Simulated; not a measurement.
### SnSb (Pm-3m): relaxing the cell for a phonon run

Symmetry: Pm-3m, No. 221, cubic system. The conventional cell has a = 3.740 Å, b = 3.740 Å, c = 3.740 Å, α = 90.00°, β = 90.00°, γ = 90.00°. Sn has 8 Sb at 3.24 Å nearest. Nearest to Sb lie 8 Sn at 3.24 Å. Farther neighbours are not listed.

- method: DFT PBEsol, scalar-relativistic, plane waves, PAW; PAW set soft_1
- program: unnamed code
- settings of one run: cutoff 420 eV, 12×12×12 k-mesh, Methfessel-Paxton occupations, smearing width 0.2 eV, PAW set soft 1
- cost: 3 runs, 12 s in all on 4 threads of Arm Neoverse V1, shared host (the runs of this entry)
- notes: The runs are without spin polarisation, although the cell has an odd electron count. Spin-orbit coupling is left out, which can matter for the heavy elements here. The PAW files were made for PBE and serve the other functionals too.
- space group after relaxation (within 0.01 Å): Pm-3m
- lattice constant a: 3.740 Å
- lattice constant b: 3.740 Å
- lattice constant c: 3.740 Å
- volume per atom: 26.2 Å³

The forces vanish by symmetry and the pressure is 0.007 GPa, within the tolerances set. The cell now holds 26.17 Å³/atom. The relaxation keeps the symmetry of its start, so it says nothing on stability against lower symmetry.

[Hosts, paths, dates, database ids (printed as entryN), source tags and the programs' standing remarks are cut or masked in the printed files.]
